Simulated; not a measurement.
# The gap of AlPO4 (I-4): a ladder of methods and an error budget, part 2 of 3

Wanted: the gap of AlPO4 (I-4) by functionals, hybrids and G0W0, carried to the basis limit, with what remains uncertain.

Density functionals, hybrids, G0W0, plane waves, PAW. Known limits of the many-body steps: not at the basis limit.

So far. Step 3 (HSE06): The gap stands +1.99 eV against LDA. Step 4 (PBE0): The gap stands +2.76 eV against LDA.

In doubt: masses and optical values from hybrid runs of this build are listed as unsure (step 10), which bears on the screening that GW takes from such a start.

## Step 5: Dielectric tensor

The response to a uniform field gives ε∞, a yardstick for the screening that GW builds on its mesh.

This step: dielectric response by perturbation theory, LDA, plane waves, PAW; PAW set soft_1.

Contents of input.yaml:

```yaml
crystal:
  lattice:
    - [-2.5103561541, 2.5103561541, 3.6890807833]
    - [2.5103561541, -2.5103561541, 3.6890807833]
    - [2.5103561541, 2.5103561541, -3.6890807833]
  atoms:
    - { symbol: Al, position: [0.0, 0.0, 0.0] }
    - { symbol: P, position: [0.75, 0.25, 0.5] }
    - { symbol: O, position: [0.96197863, 0.59811174, 0.82492434] }
    - { symbol: O, position: [0.86294571, 0.03802137, 0.63613311] }
    - { symbol: O, position: [0.7731874, 0.13705429, 0.17507566] }
    - { symbol: O, position: [0.40188826, 0.2268126, 0.36386689] }
kpoints:
  mp_grid: { grid: [6, 6, 6] }
hamiltonian:
  xc: lda
  pseudopotentials: { kind: paw, paw: { folder: soft_1 }, xc_functional: pbe }
scf:
  occupations: { method: fixed }
dielectric: {}
```

Started as:

```console
> dft run input.yaml --threads 2 --pin off --max-ram 73728MiB --backend cuda --events-out ev --progress --plain --runs-dir out --devices 1 --max-vram 13GiB
```

Numbers of over 12 decimals in the logs are rounded to 6 here.

Log:

```text
GPUs: using 1 of 1 available (devices: 1).
[...]
GPU FFT provider: cuFFT
GPU libraries: cuBLAS 13.8.2, cuFFT 12.4.0, cuSOLVER 12.3.4
Crystal: 6 atoms, lattice volume = 92.993 Å³
Basis set: ecut = 420 eV, 1849 PW (Γ), exchange–correlation on 72×72×72 points (8 copies of the dense FFT grid, shifted against one another)
Bands: 22, of which v1, the nominal top of the filled ones, is band 16 counted from 1 (15 counted from 0)
Symmetry: 4 space group operations
k-points: 112 of 216 (irreducible under 1 space group operation, time reversal used)
[...]
GPU buffer pool allocated for 46656 grid points (all kernels)
[...]
SCF iter   1: F=—  HF=-3469.268070 eV  |F-HF|=—  |Δ(HF+E_count)|=         —  Δρ=1.15e-1  dr2=1.09e1  ethr=3.10e-3  ⟨swp⟩=5.3  Hψ=12911  notcnv=0  defer=380
[...]
SCF iter   9: F=-3465.888896 eV  HF=-3465.888896 eV  |F-HF|=5.91e-12  |Δ(HF+E_count)|=  9.96e-10  Δρ=1.86e-7  dr2=1.63e-11  ethr=1.00e-12  ⟨swp⟩=12.7  Hψ=16096  notcnv=0
SCF 1 converged in 9 iterations: F = -3465.888896 eV  dr2 = 1.63e-11
[...]
the response reads at least the filled bands of the reference SCF and the lowest empty band at each k-point, and that SCF's band table does not vouch for those bands. The notice of the band table in this run's record says why
[...]
DFPT response loops at Γ: preconditioner auto → none (the input reference at scf.mixing.eps_inf says where Resta's filter doesn't serve); β = 0.50; Broyden in place of MSR1
SCF converged after 9 iterations
Free energy (F): -3465.888896 eV
[...]
Internal energy: -3465.888896 eV  (E = F + TS)
E sigma→0 (E₀):  -3465.888896 eV
Fermi energy:    0.142023 eV
[...]
--- Band table (eV; the first three rows and the last of 112) ---
  k-point 0: bands = [... 12 lower, -1.5759, -0.4257, 0.1420, 0.1420, 5.7757, 8.7759, 10.3608, 10.3608, ... 2 higher]
  k-point 1: bands = [... 12 lower, -1.6397, -0.3930, 0.0608, 0.0853, 6.3167, 9.0694, 9.7163, 10.2146, ... 2 higher]
  k-point 2: bands = [... 12 lower, -1.5869, -0.3738, -0.1002, -0.0461, 7.5792, 9.3268, 9.6449, 10.1417, ... 2 higher]
  k-point 111: bands = [... 12 lower, -1.9525, -0.7280, -0.1290, -0.1290, 8.4414, 8.9466, 10.1061, 10.1061, ... 2 higher]
--- Dielectric response (ions clamped): 2 representative field directions + reference, on 112 of 216 k-points (Σ response iterations 16) ---
  k mesh reduced under 1 symmetry operation, with k and −k counted as one. Each operation leaves every solved perturbation unchanged. A smaller set is not considered because the run solves the response to a homogeneous field
  ε∞ (high-frequency dielectric tensor):
        2.159795     0.000001    -0.000000
       -0.000001     2.159795    -0.000000
       -0.000000     0.000000     2.168596
  Born effective charges Z* (e; rows j = field, columns β = displacement):
    site 0:
         2.81971   -0.32449   -0.00000
         0.32449    2.81971    0.00000
         0.00000   -0.00000    2.88645
    site 1:
         3.53296    0.35538   -0.00000
        -0.35538    3.53296   -0.00000
[...]
site 2:
[...]
site 3:
[...]
site 4:
[...]
0.86816    0.08469   -1.61674
    site 5:
        -1.02955    0.11143    0.08493
         0.12688   -2.14678   -0.88332
         0.08469   -0.86816   -1.61674
  Z* charge neutrality: 2.210e-5 e pre-enforcement
  k-mesh period / interband length: 30.7 Å / 1.00 Å = 30.77 at k = (0.0000, 0.0000, 0.0000), direct gap 5.634 eV — 14 or more, which is no proof of convergence
```

Run time: 38 s. Hardware: 1 × NVIDIA H100 80GB HBM3 (shared by 6 runs) with 2 threads of AMD EPYC 7R13 (Zen 3), shared host; peak memory 1.4 GiB; 55 s of CPU time.

One over ε∞ averages 0.46, above the quarter of exact exchange in PBE0, which should therefore fall short.

High-frequency dielectric tensor:

```
2.16 0.00 0.00
0.00 2.16 0.00
0.00 0.00 2.17
```

## Step 6: G0W0, 6×6×6 mesh, 121 empty bands, screening to 69 eV, PAW set soft_1 files

G0W0 replaces the xc potential by the self-energy, built once from these orbitals. Only a window of levels is corrected, while the sums run over the empty bands that the input names. This step takes PAW set soft_1 files.

This step: G0W0 on LDA, plane waves, PAW; PAW set soft_1.

input.yaml: that of step 5 with these lines changed.

```diff
@@ -19,2 +19,7 @@
   occupations: { method: fixed }
-dielectric: {}
+gw:
+  n_empty_bands: 121
+  ecut_chi: 69
+  qp_bands: [v2, c2]
+  qp_kpoints: band_edges
+  screening: { model: contour_deformation }
```

Log:

```text
GPUs: using 1 of 1 available (devices: 1).
[...]
GPU FFT provider: cuFFT
GPU libraries: cuBLAS 13.8.2, cuFFT 12.4.0, cuSOLVER 12.3.4
Crystal: 6 atoms, lattice volume = 92.993 Å³
Basis set: ecut = 420 eV, 1849 PW (Γ)
Bands: 22, of which v1, the nominal top of the filled ones, is band 16 counted from 1 (15 counted from 0)
Symmetry: 4 space group operations
[...]
k-points: 36 of 216 (time reversal used)
[...]
1    18      9.0692    -6.4223    -3.6724   -12.3637  0.8632    11.3731    11.3382  root
[...]
35    15     -0.1291   -26.3785     4.2948   -20.5734  0.8117    -1.6596    -1.6395  root
    35    16     -0.1291   -26.3785     4.2948   -20.5734  0.8117    -1.6596    -1.6395  root
    35    17      8.4413    -5.4883    -3.0488   -10.2645  0.8725    10.1879    10.1687  root
    35    18      8.9465    -7.6260    -3.1559   -12.8334  0.8613    11.0270    10.9980  root
[key lines of the parts left out:]
SCF converged after 7 iterations
Free energy (F): -3465.888894 eV
Fermi energy:    0.141894 eV
```

Run time: 80 s. Hardware: 1 × NVIDIA H100 80GB HBM3 (shared by 6 runs) with 2 threads; peak memory 1.3 GiB.

Numbers from this step:

```
bands summed                                 : 137
RPA ε∞ on this mesh (eigenvalues)            : 2.104, 2.104, 2.113
plane waves in the screening matrix          : 121
G0W0 gap on the mesh                         : 8.620 eV
k of the valence top                         : 0, 0, 0
k of the conduction bottom                   : 0, 0, 0
starting gap on the mesh                     : 5.634 eV
least direct G0W0 gap on the computed points : 8.620 eV
```

The gap on the mesh goes from 5.63 eV to 8.62 eV, a correction of +2.99 eV. Between the two edge states, bare exchange in place of the xc potential would open the gap by 10.27 eV, and correlation takes back 7.28 eV.

## Step 7: G0W0, 6×6×6 mesh, 342 empty bands, screening to 138 eV, PAW set soft_1 files

Another rung: the empty bands reach about as high as the screening cutoff, so the two stay in balance.

input.yaml: that of step 6 with these lines changed.

```diff
@@ -20,4 +20,4 @@
 gw:
-  n_empty_bands: 121
-  ecut_chi: 69
+  n_empty_bands: 342
+  ecut_chi: 138
   qp_bands: [v2, c2]
```

Log:

```text
GPUs: using 1 of 1 available (devices: 1).
[...]
GPU FFT provider: cuFFT
GPU libraries: cuBLAS 13.8.2, cuFFT 12.4.0, cuSOLVER 12.3.4
Crystal: 6 atoms, lattice volume = 92.993 Å³
Basis set: ecut = 420 eV, 1849 PW (Γ)
Bands: 22, of which v1, the nominal top of the filled ones, is band 16 counted from 1 (15 counted from 0)
Symmetry: 4 space group operations
[...]
k-points: 36 of 216 (time reversal used)
[...]
1    18      9.0692    -6.4223    -3.8979   -12.3637  0.8605    11.1402    11.1127  root
[...]
35    15     -0.1291   -26.3785     3.9949   -20.5734  0.8049    -1.9684    -1.9394  root
    35    16     -0.1291   -26.3785     3.9949   -20.5734  0.8049    -1.9684    -1.9394  root
    35    17      8.4413    -5.4883    -3.1688   -10.2645  0.8705    10.0647    10.0487  root
    35    18      8.9465    -7.6260    -3.3265   -12.8334  0.8576    10.8508    10.8274  root
[key lines of the parts left out:]
SCF converged after 7 iterations
Free energy (F): -3465.888894 eV
Fermi energy:    0.141894 eV
```

Wall time 4.8 min (1 × NVIDIA H100 80GB HBM3 (shared by 6 runs) with 2 threads); peak memory 2.3 GiB; 8.8 min of CPU time.

This step gave:

| Quantity | Value |
| --- | --- |
| bands summed | 358 |
| RPA ε∞ on this mesh (eigenvalues) | 2.089, 2.089, 2.098 |
| plane waves in the screening matrix | 331 |
| G0W0 gap on the mesh | 8.887 eV |
| k of the valence top | 0, 0, 0 |
| k of the conduction bottom | 0, 0, 0 |
| starting gap on the mesh | 5.634 eV |
| least direct G0W0 gap on the computed points | 8.887 eV |

Against the run with 6×6×6 mesh, 121 empty bands, screening to 69 eV, PAW set soft_1 files, the gap moves by +0.27 eV.

## Step 8: G0W0, 6×6×6 mesh, 736 empty bands, screening to 230 eV, PAW set soft_1 files

input.yaml: that of step 7 with these lines changed.

```diff
@@ -20,4 +20,4 @@
 gw:
-  n_empty_bands: 342
-  ecut_chi: 138
+  n_empty_bands: 736
+  ecut_chi: 230.0
   qp_bands: [v2, c2]
```

Log:

```text
GPUs: using 1 of 1 available (devices: 1).
[...]
GPU FFT provider: cuFFT
GPU libraries: cuBLAS 13.8.2, cuFFT 12.4.0, cuSOLVER 12.3.4
Crystal: 6 atoms, lattice volume = 92.993 Å³
Basis set: ecut = 420 eV, 1849 PW (Γ)
Bands: 22, of which v1, the nominal top of the filled ones, is band 16 counted from 1 (15 counted from 0)
Symmetry: 4 space group operations
[...]
k-points: 36 of 216 (time reversal used)
[...]
GPU buffer pool allocated for 46656 grid points (all kernels)
[...]
SCF iter   1: F=—  HF=-3469.268198 eV  |F-HF|=—  |Δ(HF+E_count)|=         —  Δρ=1.15e-1  dr2=1.09e1  ethr=3.10e-3  ⟨swp⟩=5.3  Hψ=4159  notcnv=0  defer=123
[...]
SCF iter   7: F=-3465.888894 eV  HF=-3465.888894 eV  |F-HF|=2.01e-8  |Δ(HF+E_count)|=   1.35e-6  Δρ=1.59e-5  dr2=7.33e-8  ethr=3.13e-10  ⟨swp⟩=12.5  Hψ=5178  notcnv=0
SCF 1 converged in 7 iterations: F = -3465.888894 eV  dr2 = 7.33e-8
[...]
G₀W₀ screening: q 1/36
[... further progress lines ...]
[...]
SCF converged after 7 iterations
Free energy (F): -3465.888894 eV
[...]
Internal energy: -3465.888894 eV  (E = F + TS)
E sigma→0 (E₀):  -3465.888894 eV
Fermi energy:    0.141894 eV
[...]
--- Band table (eV; the first three rows and the last of 36) ---
  k-point 0: bands = [... 12 lower, -1.5761, -0.4258, 0.1419, 0.1419, 5.7755, 8.7758, 10.3606, 10.3606, ... 2 higher]
  k-point 1: bands = [... 12 lower, -1.6399, -0.3932, 0.0606, 0.0852, 6.3165, 9.0692, 9.7162, 10.2144, ... 2 higher]
  k-point 2: bands = [... 12 lower, -1.5870, -0.3739, -0.1004, -0.0463, 7.5791, 9.3267, 9.6447, 10.1415, ... 2 higher]
  k-point 35: bands = [... 12 lower, -1.9526, -0.7282, -0.1291, -0.1291, 8.4413, 8.9465, 10.1059, 10.1059, ... 2 higher]
[...]
0    15      0.1419   -26.5268     3.7651   -20.7517  0.8025    -1.9038    -1.8680  root
     0    16      0.1419   -26.5268     3.7651   -20.7517  0.8025    -1.9038    -1.8680  root
     0    17      5.7755    -6.0337    -3.0952   -10.5292  0.8766     7.1858     7.1759  root
     0    18      8.7758    -6.2348    -3.8813   -12.0328  0.8625    10.7157    10.6926  root
     1    15      0.0606   -26.4740     3.7760   -20.6794  0.8022    -1.9943    -1.9580  root
     1    16      0.0852   -26.5116     3.7717   -20.7253  0.8023    -1.9654    -1.9293  root
     1    17      6.3165    -6.3329    -3.1095   -10.8829  0.8735     7.7679     7.7570  root
     1    18      9.0692    -6.4223    -3.9784   -12.3637  0.8602    11.0573    11.0322  root
     2    15     -0.1004   -26.4247     3.7951   -20.5955  0.8017    -2.1720    -2.1345  root
     2    16     -0.0463   -26.5206     3.7818   -20.7166  0.8021    -2.1051    -2.0685  root
     2    17      7.5791    -6.4740    -3.1918   -11.1942  0.8684     9.1208     9.1074  root
     2    18      9.3267    -7.0730    -4.0015   -13.0533  0.8585    11.3316    11.3054  root
     3    15     -0.1540   -26.4590     3.7872   -20.6413  0.8017    -2.2219    -2.1846  root
     3    16     -0.1427   -26.6163     3.7901   -20.8004  0.8020    -2.2052    -2.1685  root
     3    17      8.5699    -5.2885    -3.2619   -10.0671  0.8709    10.1008    10.0867  root
     3    18      9.1635    -7.8950    -3.5905   -13.3452  0.8547    11.0463    11.0232  root
     4    15      0.0680   -26.4947     3.7738   -20.7040  0.8022    -1.9851    -1.9489  root
     4    16      0.1016   -26.4694     3.7666   -20.6881  0.8025    -1.9491    -1.9130  root
     4    17      6.1719    -6.2424    -3.1064   -10.7780  0.8744     7.6117     7.6011  root
     4    18      8.9552    -6.3450    -3.9082   -12.1840  0.8612    10.9100    10.8860  root
     5    15     -0.0962   -26.3989     3.7909   -20.5749  0.8017    -2.1668    -2.1294  root
     5    16      0.0425   -26.4687     3.7757   -20.6733  0.8024    -2.0135    -1.9771  root
     5    17      7.0697    -6.4358    -3.1750   -11.1103  0.8705     8.5816     8.5691  root
     5    18      9.3295    -7.0488    -4.0405   -13.0894  0.8583    11.3564    11.3295  root
[...]
34    15     -0.1988   -26.2716     3.7930   -20.4371  0.8015    -2.2786    -2.2403  root
    34    16     -0.1746   -26.2766     3.7864   -20.4522  0.8017    -2.2505    -2.2125  root
    34    17      8.7442    -5.3378    -3.2730   -10.1514  0.8694    10.2996    10.2847  root
    34    18      9.1784    -7.7931    -3.5500   -13.1772  0.8547    11.0349    11.0125  root
    35    15     -0.1291   -26.3785     3.7777   -20.5734  0.8018    -2.1939    -2.1566  root
    35    16     -0.1291   -26.3785     3.7777   -20.5734  0.8018    -2.1939    -2.1566  root
    35    17      8.4413    -5.4883    -3.2439   -10.2645  0.8698     9.9879     9.9736  root
    35    18      8.9465    -7.6260    -3.4313   -12.8334  0.8565    10.7431    10.7226  root
```

Run time: 16 min. Hardware: 1 × NVIDIA H100 80GB HBM3 (shared by 6 runs) with 2 threads; peak memory 5.7 GiB; 29 min of CPU time.

This step gave:

```
bands summed                                 : 752
RPA ε∞ on this mesh (eigenvalues)            : 2.083, 2.083, 2.092
plane waves in the screening matrix          : 741
q-points in the mesh                         : 216
G0W0 gap on the mesh                         : 9.044 eV
k of the valence top                         : 0, 0, 0
k of the conduction bottom                   : 0, 0, 0
starting gap on the mesh                     : 5.634 eV
Z at the valence top                         : 0.8025
Z at the conduction bottom                   : 0.8766
least direct G0W0 gap on the computed points : 9.044 eV
```

Against the run with 6×6×6 mesh, 342 empty bands, screening to 138 eV, PAW set soft_1 files, the gap moves by +0.16 eV.

Limits: finite bands, cutoff and mesh. v1 is the top filled band, c1 the lowest empty one. The levels before and after the correction (eV, zero at the valence-band top of each column):

```csv
,conduction bottom,valence top
Kohn-Sham,5.63,0.00
G0W0,9.04,0.00
```

```csv
,level,occupation,energy (eV)
Kohn-Sham,Γ v2-v1,2,0.000
Kohn-Sham,Γ c1,0,5.634
Kohn-Sham,Γ c2,0,8.634
G0W0,Γ v2-v1,2,0.000
G0W0,Γ c1,0,9.044
G0W0,Γ c2,0,12.561
```

How the two edges are built up, in eV (the quasiparticle level is the starting level plus Σx plus Σc less Vxc):

```csv
run,edge,start,Σx,Σc,Vxc,Z,QP
137 bands,valence top,0.14,-26.53,4.29,-20.75,0.81,-1.35
137 bands,conduction bottom,5.78,-6.03,-3.00,-10.53,0.88,7.27
358 bands,valence top,0.14,-26.53,3.99,-20.75,0.81,-1.65
358 bands,conduction bottom,5.78,-6.03,-3.03,-10.53,0.88,7.24
752 bands,valence top,0.14,-26.53,3.77,-20.75,0.80,-1.87
752 bands,conduction bottom,5.78,-6.03,-3.10,-10.53,0.88,7.18
```

## Step 9: G0W0@LDA, 4×4×4 mesh, 342 empty bands, screening to 138 eV, PAW set soft_1 files

Only the mesh changes. It samples the long-range screening, which converges on its own terms. Bands and cutoff differ from the step before, so it is read against an earlier run that matches them.

input.yaml: that of step 8 with these lines changed.

```diff
@@ -13,3 +13,3 @@
 kpoints:
-  mp_grid: { grid: [6, 6, 6] }
+  mp_grid: { grid: [4, 4, 4] }
 hamiltonian:
@@ -20,4 +20,4 @@
 gw:
-  n_empty_bands: 736
-  ecut_chi: 230.0
+  n_empty_bands: 342
+  ecut_chi: 138
   qp_bands: [v2, c2]
```

Log:

```text
GPUs: using 1 of 1 available (devices: 1).
[...]
GPU FFT provider: cuFFT
GPU libraries: cuBLAS 13.8.2, cuFFT 12.4.0, cuSOLVER 12.3.4
Crystal: 6 atoms, lattice volume = 92.993 Å³
Basis set: ecut = 420 eV, 1849 PW (Γ)
Bands: 22, of which v1, the nominal top of the filled ones, is band 16 counted from 1 (15 counted from 0)
Symmetry: 4 space group operations
[...]
k-points: 14 of 64 (time reversal used)
[...]
1    18      9.2966    -6.7060    -4.0002   -12.7947  0.8589    11.4147    11.3850  root
[...]
13    15     -0.1291   -26.3857     3.9991   -20.5734  0.8048    -1.9714    -1.9423  root
    13    16     -0.1291   -26.3857     3.9991   -20.5734  0.8048    -1.9714    -1.9423  root
    13    17      8.4413    -5.4846    -3.1728   -10.2645  0.8703    10.0644    10.0483  root
    13    18      8.9465    -7.6226    -3.3299   -12.8334  0.8575    10.8508    10.8274  root
[key lines of the parts left out:]
SCF converged after 7 iterations
Free energy (F): -3465.888687 eV
Fermi energy:    0.141935 eV
```

The job ended after 43 s (1 × NVIDIA H100 80GB HBM3 (shared by 6 runs) with 2 threads; peak memory 1.5 GiB; 64 s of CPU time).

This step gave:

```
bands summed                                 : 358
RPA ε∞ on this mesh (eigenvalues)            : 2.089, 2.089, 2.098
plane waves in the screening matrix          : 331
G0W0 gap on the mesh                         : 8.892 eV
k of the valence top                         : 0, 0, 0
k of the conduction bottom                   : 0, 0, 0
starting gap on the mesh                     : 5.634 eV
least direct G0W0 gap on the computed points : 8.892 eV
```

Against the run with 6×6×6 mesh, 342 empty bands, screening to 138 eV, PAW set soft_1 files, the gap moves by +0.005 eV.

## Step 10: G0W0@HSE06, 6×6×6 mesh, 342 empty bands, screening to 138 eV, PAW set soft_1 files

The same correction from a different start measures what one shot leaves open.

This step: G0W0 on HSE06, plane waves, PAW; PAW set soft_1.

input.yaml: that of step 9 with these lines changed.

```diff
@@ -13,6 +13,6 @@
 kpoints:
-  mp_grid: { grid: [4, 4, 4] }
+  mp_grid: { grid: [6, 6, 6] }
 hamiltonian:
-  xc: lda
-  pseudopotentials: { kind: paw, paw: { folder: soft_1 }, xc_functional: pbe }
+  xc: hse06
+  pseudopotentials: { kind: paw, paw: { folder: soft_1 } }
 scf:
```

Log:

```text
GPUs: using 1 of 1 available (devices: 1).
[...]
GPU FFT provider: cuFFT
GPU libraries: cuBLAS 13.8.2, cuFFT 12.4.0, cuSOLVER 12.3.4
Crystal: 6 atoms, lattice volume = 92.993 Å³
Basis set: ecut = 420 eV, 1849 PW (Γ)
Bands: 22, of which v1, the nominal top of the filled ones, is band 16 counted from 1 (15 counted from 0)
Symmetry: 4 space group operations
[...]
k-points: 36 of 216 (time reversal used)
[...]
1    17      7.3196    -5.6138    -2.6956    -9.2331  0.8996     8.2463     8.2433  root
     1    18     10.3145    -5.9773    -3.4219   -10.7125  0.8868    11.6352    11.6279  root
[...]
35    15     -1.1367   -26.5085     3.4865   -21.8615  0.8372    -2.3051    -2.2973  root
    35    16     -1.1367   -26.5085     3.4865   -21.8615  0.8372    -2.3051    -2.2973  root
    35    17      9.5210    -4.7809    -2.7511    -8.4564  0.8971    10.4488    10.4454  root
    35    18     10.0784    -6.6441    -2.8611   -10.6865  0.8874    11.2655    11.2597  root
[key lines of the parts left out:]
Free energy (F): -3569.434576 eV
Fermi energy:    -0.858810 eV
```

Run time: 4.5 min. Hardware: 1 × NVIDIA H100 80GB HBM3 (shared by 6 runs) with 2 threads; peak memory 2.9 GiB; 7 min of CPU time.

Numbers from this step:

```
bands summed                                 : 358
RPA ε∞ on this mesh (eigenvalues)            : 1.866, 1.866, 1.871
plane waves in the screening matrix          : 331
G0W0 gap on the mesh                         : 9.653 eV
k of the valence top                         : 0, 0, 0
k of the conduction bottom                   : 0, 0, 0
starting gap on the mesh                     : 7.626 eV
least direct G0W0 gap on the computed points : 9.653 eV
```

Against the run with 6×6×6 mesh, 342 empty bands, screening to 138 eV, PAW set soft_1 files on LDA, the gap moves by +0.77 eV, while the start moved by +1.99 eV.

(Continued in part 3 of 3.)

[Paths, hosts, dates, memory and timing lines, banners, echoed tables and standing remarks are left out of the program output.]

[Logs are printed without paths, hosts, clocks, repeated set-up lines and the standing remarks that a program may print on its own settings, such as how far it seeks lower states.]

[Runs of the session that timed out or met a known fault of the program may be left out.]

[Cells called generated may have been cut or substituted from an entry of the Crystallography Open Database or the Materials Project.]

[Hosts, paths, dates, database ids (printed as entryN), source tags and the programs' standing remarks are cut or masked in the printed files.]
